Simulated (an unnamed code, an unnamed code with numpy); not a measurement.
# Band extrema and thermoelectric coefficients of LiF (Griceite)

Wanted: the gap, valleys, effective masses and constant-relaxation-time transport of LiF (Griceite).

Main program and level: unnamed code; DFT LDA, scalar-relativistic, plane waves, norm-conserving pseudopotentials.

Report form: the programs' logs are mostly left out.

### 1. The starting structure

Symmetry: Fm-3m, No. 225, cubic system. Conventional cell: a = 4.028 Å, b = 4.028 Å, c = 4.028 Å, α = 90.00°, β = 90.00°, γ = 90.00°. Nearest to Li lie 6 F at 2.01 Å. F has 6 Li at 2.01 Å nearest. Farther neighbours and most contacts between anions are not listed.

### 2. A first look on a coarse mesh

A coarse mesh with broad smearing shows cheaply whether there is a gap and how far the cell is from rest. The later settings follow from it.

input.yaml

```yaml
crystal:
  lattice:
    - [0.0, 2.014, 2.014]
    - [2.014, 0.0, 2.014]
    - [2.014, 2.014, 0.0]
  atoms:
    - { symbol: Li, position: [0.0, 0.0, 0.0] }
    - { symbol: F, position: [0.5, 0.5, 0.5] }
kpoints:
  mp_grid: { grid: [8, 8, 8] }
hamiltonian:
  xc: lda
  pseudopotentials: { kind: nc }
scf:
  occupations: { method: gaussian, width: 0.05 }
output:
  forces: true
  stress: true
  eigenvalues: true
```

The run is started by

```
> dft run input.yaml --threads 4 --pin off --max-ram 9216MiB --backend cpu --events-out ev --progress --plain --runs-dir out
```

Wall time 0.45 s (4 threads of Arm Neoverse V1, shared host); peak memory 0.26 GiB; 1.4 s of CPU time.

This step gave:

```
free energy                         : -866.1492 eV
pressure                            : -6.641 GPa
energy per atom                     : -433.0746 eV
volume per atom                     : 8.169 Å³/atom
VBM k                               : 0, 0, 0
CBM k                               : 0, 0, 0
gap on the ground-state mesh        : 8.864 eV
direct gap on the ground-state mesh : 8.864 eV
```

The cell starts stretched (-6.6 GPa), and the mesh shows a gap of 8.86 eV.

### 3. Run at the given cell

The cell keeps its given size, so that the results do not carry the functional's error in volume. Symmetry or small forces leave the ions in place.

input.yaml, the sections that differ from step 2:

```yaml
kpoints:
  mp_grid: { grid: [10, 10, 10] }
scf:
  occupations: { method: gaussian, width: 0.02 }
output:
  forces: true
  stress: true
  eigenvalues: true
  populations: true
  write_density: true
  write_potential: true
  elf: true
  volumetric_format: npy
# crystal, hamiltonian: as in step 2
```

Wall time 0.87 s (4 threads); peak memory 0.29 GiB; 3 s of CPU time.

ELF in the ac plane of the conventional cell at fractional y = 0.000, with atoms of Li and F within 0.2 Å of it. It is the smooth field of the valence electrons, not physical close to the nuclei.

Values in units of 1e-1, 14 rows by 14 columns, each cell a mean:
```
9.7 7.4 1.3 2.3 6.7 8.2 7.1 5.7 8.0 7.9 5.0 0.9 3.6 8.9
4.5 2.0 0.3 1.6 5.2 7.5 8.2 8.3 8.1 6.9 3.5 0.6 1.1 3.6
1.0 0.8 0.6 0.7 2.7 5.2 6.7 7.0 6.3 4.2 1.4 0.4 0.6 0.9
5.4 4.6 2.8 0.9 0.7 1.6 2.3 2.4 2.0 1.0 0.4 1.4 3.5 5.0
8.1 7.6 6.0 2.8 0.6 0.3 1.3 2.1 1.1 0.4 1.0 4.2 6.9 7.9
7.2 8.1 7.6 4.6 0.8 2.0 7.4 8.2 5.5 1.1 2.0 6.3 8.1 8.0
3.0 7.2 8.1 5.4 1.0 4.5 9.7 9.9 8.2 2.1 2.4 7.0 8.3 5.7
5.7 8.0 7.9 5.0 0.9 3.6 8.9 9.7 7.4 1.3 2.3 6.7 8.2 7.1
8.3 8.1 6.9 3.5 0.6 1.1 3.6 4.5 2.0 0.3 1.6 5.2 7.5 8.2
7.0 6.3 4.2 1.4 0.4 0.6 0.9 1.0 0.8 0.6 0.7 2.7 5.2 6.7
2.4 2.0 1.0 0.4 1.4 3.5 5.0 5.4 4.6 2.8 0.9 0.7 1.6 2.3
2.1 1.1 0.4 1.0 4.2 6.9 7.9 8.1 7.6 6.0 2.8 0.6 0.3 1.3
8.2 5.5 1.1 2.0 6.3 8.1 8.0 7.2 8.1 7.6 4.6 0.8 2.0 7.4
9.9 8.2 2.1 2.4 7.0 8.3 5.7 3.0 7.2 8.1 5.4 1.0 4.5 9.7
```
Columns run along a (4.0 Å), rows up along c (4.0 Å), edges of the conventional cell, whose origin can differ from the input's. Atoms in or near the plane, at fractional coordinates: Li at (0.00, 0.00), Li at (0.50, 0.50), F at (0.50, 0.00), F at (0.00, 0.50).

Valence density in the ac plane of the conventional cell at fractional y = 0.000, with atoms of Li and F within 0.2 Å of it. It is the smooth field of the valence electrons, not physical close to the nuclei.

Ten even steps from '0' (0 e/Å³) to '9' (13 e/Å³), each cell a mean:
```
51000256410003
00000022100000
00000000000000
00000000000000
10000000000001
53000012000014
55100059200026
64100035100025
21000000000002
00000000000000
00000000000000
00000011000000
20000145300001
92000265510005
```
Columns run along a (4.0 Å), rows up along c (4.0 Å), edges of the conventional cell, whose origin can differ from the input's. Atoms in or near the plane, at fractional coordinates: Li at (0.00, 0.00), Li at (0.50, 0.50), F at (0.50, 0.00), F at (0.00, 0.50).

Electrostatic potential energy in the ac plane of the conventional cell at fractional y = 0.000, with atoms of Li and F within 0.2 Å of it. With pseudopotentials it is smooth inside the atoms' cores, unlike the true potential.

Ten even steps from '0' (-102 eV) to '9' (7 eV), each cell a mean:
```
78999831599987
89999987899998
99999999999999
99999999999999
89999999999999
37999987899985
03899876799971
15999877899983
78999988999998
99999999999999
99999999999999
99999998999999
78999853799998
67999710389987
```
Columns run along a (4.0 Å; values clipped at the 3rd and 97th percentile), rows up along c (4.0 Å), edges of the conventional cell, whose origin can differ from the input's. Atoms in or near the plane, at fractional coordinates: Li at (0.00, 0.00), Li at (0.50, 0.50), F at (0.50, 0.00), F at (0.00, 0.50).

### 4. Band mesh and path

Transport needs the bands over the whole zone. They are solved at fixed density on 22×22×22 points, with empty bands.

input.yaml, the sections that differ from step 3:

```yaml
kpoints:
  mp_grid: { grid: [10, 10, 10] }
  band_path:
    path:
      - [[0.0, 0.0, 0.0], [0.5, 0.0, 0.5], [0.625, 0.25, 0.625]]
      - [[0.375, 0.375, 0.75], [0.0, 0.0, 0.0], [0.5, 0.5, 0.5], [0.5, 0.25, 0.75], [0.5, 0.0, 0.5]]
    npoints: 8
scf:
  occupations: { method: gaussian, width: 0.01 }
  n_extra_bands: 8
output:
  eigenvalues: true
  boltztrap: { nscf_kmesh: [22, 22, 22] }
checkpoint:
  read: start.run
  write: ck
  compress: false
  write_wavefunctions: false
  write_every: 100000
# crystal, hamiltonian: as in step 3
```

The job ended after 3.1 s (4 threads; peak memory 0.36 GiB).

The electronic bands at the labelled points (eV, zero at the Fermi level of the run; v1 is the highest filled band, c1 the lowest empty one):

| point | v3 | v2 | v1 | c1 |
| --- | --- | --- | --- | --- |
| Γ | -4.43 | -4.43 | -4.43 | 4.43 |
| halfway | -5.89 | -4.95 | -4.95 | 6.71 |
| X | -7.52 | -5.46 | -5.46 | 10.00 |
| halfway | -7.39 | -5.64 | -5.38 | 10.01 |
| U | -7.00 | -6.03 | -5.18 | 9.68 |
| jump to K | -7.00 | -6.03 | -5.18 | 9.68 |
| halfway | -5.96 | -5.21 | -4.52 | 6.37 |
| Γ | -4.43 | -4.43 | -4.43 | 4.43 |
| halfway | -5.82 | -4.55 | -4.55 | 5.64 |
| L | -6.99 | -4.66 | -4.66 | 6.00 |
| halfway | -6.81 | -5.69 | -4.92 | 7.74 |
| W | -6.57 | -6.57 | -5.24 | 10.24 |
| halfway | -7.26 | -5.80 | -5.35 | 10.03 |
| X | -7.52 | -5.46 | -5.46 | 10.00 |

The path shows a nearly direct (within 0.01 eV) gap of 8.86 eV (valence top between K and Γ, conduction bottom at Γ).

### 5. Search between mesh points

An extremum need not lie on a mesh point. Small steps around each candidate give slope and curvature, and a Newton step moves towards the true extremum.

input.yaml, the sections that differ from step 4:

```yaml
kpoints:
  mp_grid: { grid: [10, 10, 10] }
output:
  eigenvalues: true
  eigenstates:
    kpoints:
      - [0.0, 0.045454545, -0.045454545]
      - [0.0, 0.065136941, -0.02577215]
      - [0.019682396, 0.045454545, -0.02577215]
      - [0.019682396, 0.065136941, -0.045454545]
      - [0.013917555, 0.059372101, -0.017619435]
      - [-0.013917555, 0.059372101, -0.045454545]
      - [0.013917555, 0.073289656, -0.03153699]
      - [-0.013917555, 0.045454545, -0.03153699]
      - [0.027835111, 0.059372101, -0.03153699]
      - [0.0, 0.03153699, -0.03153699]
      - [0.0, 0.02577215, -0.065136941]
      - [-0.019682396, 0.045454545, -0.065136941]
      - [-0.019682396, 0.02577215, -0.045454545]
      - [-0.013917555, 0.03153699, -0.073289656]
      - [0.013917555, 0.03153699, -0.045454545]
      - [-0.013917555, 0.017619435, -0.059372101]
      - [0.013917555, 0.045454545, -0.059372101]
      - [-0.027835111, 0.03153699, -0.059372101]
      - [0.0, 0.059372101, -0.059372101]
# crystal, hamiltonian, scf, checkpoint: as in step 4
```

Run time: 0.78 s. Hardware: 4 threads; peak memory 0.27 GiB; 2.6 s of CPU time.

### 6. Search between mesh points

input.yaml, the sections that differ from step 5:

```yaml
output:
  eigenvalues: true
  eigenstates:
    kpoints:
      - [0.0, 0.050496889, -0.050496889]
      - [0.0, 0.057057688, -0.043936091]
      - [0.006560799, 0.050496889, -0.043936091]
      - [0.006560799, 0.057057688, -0.050496889]
      - [0.004639185, 0.055136074, -0.041218519]
      - [-0.004639185, 0.055136074, -0.050496889]
      - [0.004639185, 0.05977526, -0.045857704]
      - [-0.004639185, 0.050496889, -0.045857704]
      - [0.00927837, 0.055136074, -0.045857704]
      - [0.0, 0.045857704, -0.045857704]
      - [0.0, 0.043936091, -0.057057688]
      - [-0.006560799, 0.050496889, -0.057057688]
      - [-0.006560799, 0.043936091, -0.050496889]
      - [-0.004639185, 0.045857704, -0.05977526]
      - [0.004639185, 0.045857704, -0.050496889]
      - [-0.004639185, 0.041218519, -0.055136074]
      - [0.004639185, 0.050496889, -0.055136074]
      - [-0.00927837, 0.045857704, -0.055136074]
      - [0.0, 0.055136074, -0.055136074]
# crystal, kpoints, hamiltonian, scf, checkpoint: as in step 5
```

The job ended after 0.78 s (4 threads; peak memory 0.27 GiB; 2.6 s of CPU time).

### 7. Effective masses

The curvature is taken from levels at small steps around each extremum, in 13 directions and at two step lengths.

input.yaml, the sections that differ from step 6:

```yaml
output:
  eigenvalues: true
  eigenstates:
    kpoints:
      - [0.0, 0.0, 0.0]
      - [0.0, 0.002564304, 0.002564304]
      - [0.002564304, 0.0, 0.002564304]
      - [0.002564304, 0.002564304, 0.0]
      - [0.001813237, 0.001813237, 0.003626474]
      - [-0.001813237, 0.001813237, 0.0]
      - [0.001813237, 0.003626474, 0.001813237]
      - [-0.001813237, 0.0, 0.001813237]
      [... 98 more points cut here ...]
# crystal, kpoints, hamiltonian, scf, checkpoint: as in step 6
```

The job ended after 1.3 s (4 threads; peak memory 0.27 GiB).

This step gave:

```
gap                             : 8.863 eV
least direct gap at the extrema : 8.864 eV
```

Principal masses from central differences at 0.008 and 0.03 1/Å; none where several bands meet, where no mass tensor could be fitted or where the gap at the point is too small for a parabola. Band extrema:

| band | point | k1 | k2 | k3 | valleys in the zone | degeneracy | E - E_VBM (eV) | direct gap there (eV) | m1 (m_e) | m2 (m_e) | m3 (m_e) | DOS mass of one valley (m_e) | conductivity mass (m_e) | non-parabolicity (1/eV) |
| --- | --- | --- | --- | --- | --- | --- | --- | --- | --- | --- | --- | --- | --- | --- |
| conduction | Γ | 0 | 0 | 0 | 1 | 1 | 8.863 | 8.864 | 0.903 | 0.903 | 0.903 | 0.903 | 0.903 | - |
| valence | Γ-K 0.15 | 0 | 0.0556 | -0.0556 | 12 | 1 | 0 | 9.105 | 1.19 | 3.8 | 62.5 | 6.56 | 2.68 | - |

Cartesian directions of the cell. Directional masses, by row:

| band | point | branch from the edge | offset from the edge (eV) | m along 100 (m_e) | m along 010 (m_e) | m along 001 (m_e) | m along 110 (m_e) | m along 101 (m_e) | m along 011 (m_e) | m along 111 (m_e) |
| --- | --- | --- | --- | --- | --- | --- | --- | --- | --- | --- |
| conduction | Γ | 1 | 0 | 0.902 | 0.902 | 0.902 | 0.903 | 0.903 | 0.903 | 0.903 |
| valence | Γ-K 0.15 | 1 | 0 | 3.78 | 2.33 | 2.33 | 2.89 | 2.89 | 1.19 | 1.54 |
| valence | Γ-K 0.15 | 2 | 0.0673 | - | 3.63 | 3.63 | - | - | 3.96 | - |

Band alignment, in eV, zero at the valence-band maximum:

|  | energy (eV) |
| --- | --- |
| conduction Γ | 8.86 |
| valence Γ-K 0.15 | 0.00 |
| valence Γ-K 0.15 | -0.07 |

The refined gap is 8.863 eV, within a few meV of the value on the ground-state mesh.

### 8. Transport from the interpolated bands

The bands are interpolated by star functions and summed on a fine mesh. With rigid bands and one relaxation time τ, the Seebeck coefficient is free of τ and the conductivities scale with it.

This step: DFT LDA, scalar-relativistic, plane waves, norm-conserving pseudopotentials (unnamed code with numpy post-processing).

Numbers from this step:

* hole density-of-states mass at 300 K: 20.1 m_e, all valleys
* electron density-of-states mass at 300 K: 0.905 m_e, all valleys; rough where light
* gap used: 8.863 eV

Rigid bands, constant relaxation time; rows that the mesh does not resolve are left out; x, y and z agree. Transport, by row, the first 40 of 48 rows:

| T (K) | doping (cm^-3, + holes) | mu - E_VBM (eV) | S x (uV/K) | sigma/tau x (1/(Ω m s)) | kappa_e/tau x (W/(m K s)) | S² sigma/tau x (W/(m K² s)) | R_H, B along z (cm³/C) | Lorenz number (1e-8 V²/K²) | conductivity mass (m_e) | minority/majority carriers | mean S with tau ~ 1/DOS (uV/K) |
| --- | --- | --- | --- | --- | --- | --- | --- | --- | --- | --- | --- |
| 300 | -1.00e21 | 9.239 | -28.7 | 2.73e19 | 1.97e14 | 2.25e10 | -0.0062 | 2.4 | 1.03 | 1.40e-155 | -15.5 |
| 300 | -3.00e20 | 9.035 | -60.1 | 8.81e18 | 6.04e13 | 3.19e10 | -0.0208 | 2.29 | 0.96 | 1.30e-151 | -38.1 |
| 300 | -1.00e20 | 8.94 | -115.6 | 3.00e18 | 1.88e13 | 4.01e10 | -0.0624 | 2.09 | 0.939 | 1.50e-149 | -84.1 |
| 300 | -3.00e19 | 8.883 | -199.7 | 9.06e17 | 5.29e12 | 3.61e10 | -0.208 | 1.95 | 0.934 | 4.40e-148 | -159.5 |
| 300 | -1.00e19 | 8.847 | -287.6 | 3.03e17 | 1.72e12 | 2.50e10 | -0.623 | 1.89 | 0.931 | 5.40e-147 | -242.9 |
| 300 | -3.00e18 | 8.813 | -388.8 | 9.10e16 | 5.10e11 | 1.38e10 | -2.08 | 1.87 | 0.929 | 6.70e-146 | -342.1 |
| 300 | -1.00e18 | 8.784 | -482.7 | 3.03e16 | 1.70e11 | 7.07e9 | -6.23 | 1.86 | 0.929 | 6.20e-145 | -435.4 |
| 300 | -1.00e17 | 8.724 | -680.8 | 3.03e15 | 1.69e10 | 1.41e9 | -62.3 | 1.86 | 0.929 | 6.30e-143 | -633.2 |
| 300 | 1.00e17 | 0.2592 | 1046 | 8.59e14 | 4.28e9 | 9.41e8 | 39.7 | 1.66 | 3.28 | 6.30e-143 | 1020 |
| 300 | 1.00e18 | 0.1997 | 848 | 8.59e15 | 4.28e10 | 6.18e9 | 3.97 | 1.66 | 3.28 | 6.30e-145 | 822.1 |
| 300 | 3.00e18 | 0.1713 | 753.3 | 2.58e16 | 1.28e11 | 1.46e10 | 1.32 | 1.66 | 3.28 | 7.00e-146 | 727.4 |
| 300 | 1.00e19 | 0.1401 | 649.6 | 8.59e16 | 4.28e11 | 3.63e10 | 0.397 | 1.66 | 3.28 | 6.30e-147 | 623.7 |
| 300 | 3.00e19 | 0.1116 | 555 | 2.58e17 | 1.28e12 | 7.94e10 | 0.132 | 1.66 | 3.28 | 7.00e-148 | 529.2 |
| 300 | 1.00e20 | 0.0801 | 451.5 | 8.58e17 | 4.29e12 | 1.75e11 | 0.0396 | 1.67 | 3.28 | 6.20e-149 | 425.8 |
| 300 | 3.00e20 | 0.0507 | 357.4 | 2.57e18 | 1.29e13 | 3.28e11 | 0.0131 | 1.68 | 3.29 | 6.60e-150 | 332.3 |
| 300 | 1.00e21 | 0.016 | 255.9 | 8.48e18 | 4.40e13 | 5.55e11 | 0.0039 | 1.73 | 3.32 | 5.20e-151 | 232.1 |
| 600 | -1.00e21 | 9.232 | -56.4 | 2.71e19 | 3.75e14 | 8.64e10 | -0.00619 | 2.3 | 1.04 | 1.50e-77 | -32.1 |
| 600 | -3.00e20 | 9.022 | -112.1 | 8.67e18 | 1.09e14 | 1.09e11 | -0.0208 | 2.1 | 0.975 | 2.90e-75 | -77.3 |
| 600 | -1.00e20 | 8.914 | -187.1 | 2.95e18 | 3.44e13 | 1.03e11 | -0.0624 | 1.94 | 0.955 | 7.10e-74 | -145.9 |
| 600 | -3.00e19 | 8.833 | -283 | 8.91e17 | 9.99e12 | 7.14e10 | -0.208 | 1.87 | 0.949 | 1.10e-72 | -238 |
| 600 | -1.00e19 | 8.771 | -375.2 | 2.98e17 | 3.29e12 | 4.19e10 | -0.623 | 1.84 | 0.947 | 1.10e-71 | -328.9 |
| 600 | -3.00e18 | 8.706 | -478.1 | 8.94e16 | 9.84e11 | 2.04e10 | -2.08 | 1.84 | 0.946 | 1.30e-70 | -431.2 |
| 600 | -1.00e18 | 8.649 | -572.5 | 2.98e16 | 3.28e11 | 9.77e9 | -6.23 | 1.83 | 0.946 | 1.20e-69 | -525.5 |
| 600 | -1.00e17 | 8.53 | -770.9 | 2.98e15 | 3.27e10 | 1.77e9 | -62.3 | 1.83 | 0.946 | 1.20e-67 | -723.7 |
| 600 | 1.00e17 | 0.5625 | 1127 | 8.18e14 | 8.33e9 | 1.04e9 | 36.7 | 1.7 | 3.44 | 1.20e-67 | - |
| 600 | 1.00e18 | 0.4435 | 928.7 | 8.18e15 | 8.33e10 | 7.06e9 | 3.67 | 1.7 | 3.44 | 1.20e-69 | 897.3 |
| 600 | 3.00e18 | 0.3866 | 834.1 | 2.45e16 | 2.50e11 | 1.71e10 | 1.22 | 1.7 | 3.44 | 1.30e-70 | 802.6 |
| 600 | 1.00e19 | 0.3244 | 730.3 | 8.18e16 | 8.33e11 | 4.36e10 | 0.367 | 1.7 | 3.44 | 1.20e-71 | 698.8 |
| 600 | 3.00e19 | 0.2675 | 635.7 | 2.45e17 | 2.50e12 | 9.92e10 | 0.122 | 1.7 | 3.44 | 1.30e-72 | 604.2 |
| 600 | 1.00e20 | 0.2049 | 532 | 8.18e17 | 8.34e12 | 2.31e11 | 0.0366 | 1.7 | 3.45 | 1.20e-73 | 500.6 |
| 600 | 3.00e20 | 0.1473 | 437.6 | 2.45e18 | 2.51e13 | 4.70e11 | 0.0122 | 1.7 | 3.45 | 1.30e-74 | 406.2 |
| 600 | 1.00e21 | 0.0821 | 334.9 | 8.15e18 | 8.42e13 | 9.14e11 | 0.00364 | 1.72 | 3.46 | 1.10e-75 | 303.5 |
| 900 | -1.00e21 | 9.222 | -82.4 | 2.68e19 | 5.32e14 | 1.82e11 | -0.00619 | 2.2 | 1.05 | 2.10e-51 | -49.2 |
| 900 | -3.00e20 | 9 | -152.6 | 8.52e18 | 1.54e14 | 1.98e11 | -0.0208 | 2 | 0.993 | 1.20e-49 | -111 |
| 900 | -1.00e20 | 8.872 | -235.1 | 2.89e18 | 4.94e13 | 1.60e11 | -0.0623 | 1.9 | 0.975 | 1.90e-48 | -189.3 |
| 900 | -3.00e19 | 8.763 | -334.3 | 8.73e17 | 1.45e13 | 9.76e10 | -0.208 | 1.85 | 0.968 | 2.50e-47 | -286.5 |
| 900 | -1.00e19 | 8.674 | -427.6 | 2.92e17 | 4.82e12 | 5.33e10 | -0.623 | 1.84 | 0.967 | 2.40e-46 | -379.1 |
| 900 | -3.00e18 | 8.579 | -530.9 | 8.75e16 | 1.44e12 | 2.47e10 | -2.08 | 1.83 | 0.966 | 2.70e-45 | -482.2 |
| 900 | -1.00e18 | 8.493 | -625.5 | 2.92e16 | 4.80e11 | 1.14e10 | -6.23 | 1.83 | 0.966 | 2.50e-44 | -576.6 |
| 900 | -1.00e17 | 8.314 | -823.8 | 2.92e15 | 4.80e10 | 1.98e9 | -62.3 | 1.83 | 0.966 | 2.50e-42 | -775 |

Mean of the diagonal. Table of Seebeck coefficient by p-type doping:

| p-type doping (cm^-3) | 300 K (μV/K) | 600 K (μV/K) | 900 K (μV/K) |
| --- | --- | --- | --- |
| 1.0e17 | 1046 | 1127 | 1172 |
| 1.0e18 | 848 | 929 | 974 |
| 3.0e18 | 753 | 834 | 879 |
| 1.0e19 | 650 | 730 | 775 |
| 3.0e19 | 555 | 636 | 681 |
| 1.0e20 | 452 | 532 | 577 |
| 3.0e20 | 357 | 438 | 482 |
| 1.0e21 | 256 | 335 | 379 |

Density of states against energy, zero at the valence-band maximum; read off at these points:

energy (eV), density of states (states/eV/cell) and a bar:
```
    -1.50       1.53 ############
    -1.00       1.93 ################
    -0.50       3.51 ############################
    -0.26       3.71 ##############################
     0.00       0.71 ######
     0.50       0.00 
     1.00       0.00 
     1.50       0.00 
     2.00       0.00 
     2.50       0.00 
     3.00       0.00 
     3.50       0.00 
     4.00       0.00 
     4.50       0.00 
     5.00       0.00 
     5.50       0.00 
     6.00       0.00 
     6.50       0.00 
     7.00       0.00 
     7.50       0.00 
     8.00       0.00 
     8.50       0.00 
     9.00       0.04 
     9.50       0.10 #
    10.00       0.18 #
```

Settings: bands on 22×22×22 points, 2036 star functions (5 a point), sums on 120×120×120; no shift of the gap.

The thermal density-of-states mass of electrons, 0.91 mₑ, agrees with 0.90 mₑ from the curvature and the valley count.

### 9. Outcome

| Property | Result |
| --- | --- |
| gap | 8.863 eV, indirect |
| valence-band maximum | Γ–K at 0.15 |
| conduction-band minimum | Γ |
| electron masses (mₑ) | 0.903, 0.903, 0.903 |
| hole masses (mₑ) | 1.19, 3.8, 62.5 |
| hole valleys | 12 |
| Seebeck coefficient at 300 K, n-type 1e19 cm⁻³ (x, y, z) | -288, -288, -288 µV/K |
| Seebeck coefficient at 300 K, p-type 1e19 cm⁻³ (x, y, z) | 650, 650, 650 µV/K |

What this shows: LiF (Griceite) has an indirect gap of 8.86 eV at this level, from Γ–K at 0.15 to Γ, with conductivity masses of 0.90 mₑ (from the curvature) for electrons and 2.7 mₑ for holes. The conduction valley is nearly isotropic. At 1e20 cm⁻³ and 300 K the power factor over τ is larger for holes, by a factor of 4.4; equal relaxation times are assumed, which favours heavy bands. Between 1e17 and 1e18 cm⁻³ the Seebeck coefficient of holes falls by 198 µV/K, the (k/e) ln 10 = 198 µV/K a decade of a non-degenerate gas. Holes in wide-gap halides tend to trap themselves and hop, and such crystals are hard to dope, so the p-type rows are formal. Semilocal functionals usually give gaps that are too small, and light masses that are too light along with them. The cell is held at the given size, where this functional leaves a pressure of -6.6 GPa; gaps, masses and elastic constants belong to that cell. A valley off the symmetry points is so flat that its masses mean little at room temperature.

[Launcher and loader lines and one remark on files are left out of these logs.]

[Logs are printed without paths, hosts, clocks, repeated set-up lines and the standing remarks that a program may print on its own settings, such as how far it seeks lower states.]

[Hosts, paths, dates, database ids (printed as entryN), source tags and the programs' standing remarks are cut or masked in the printed files.]
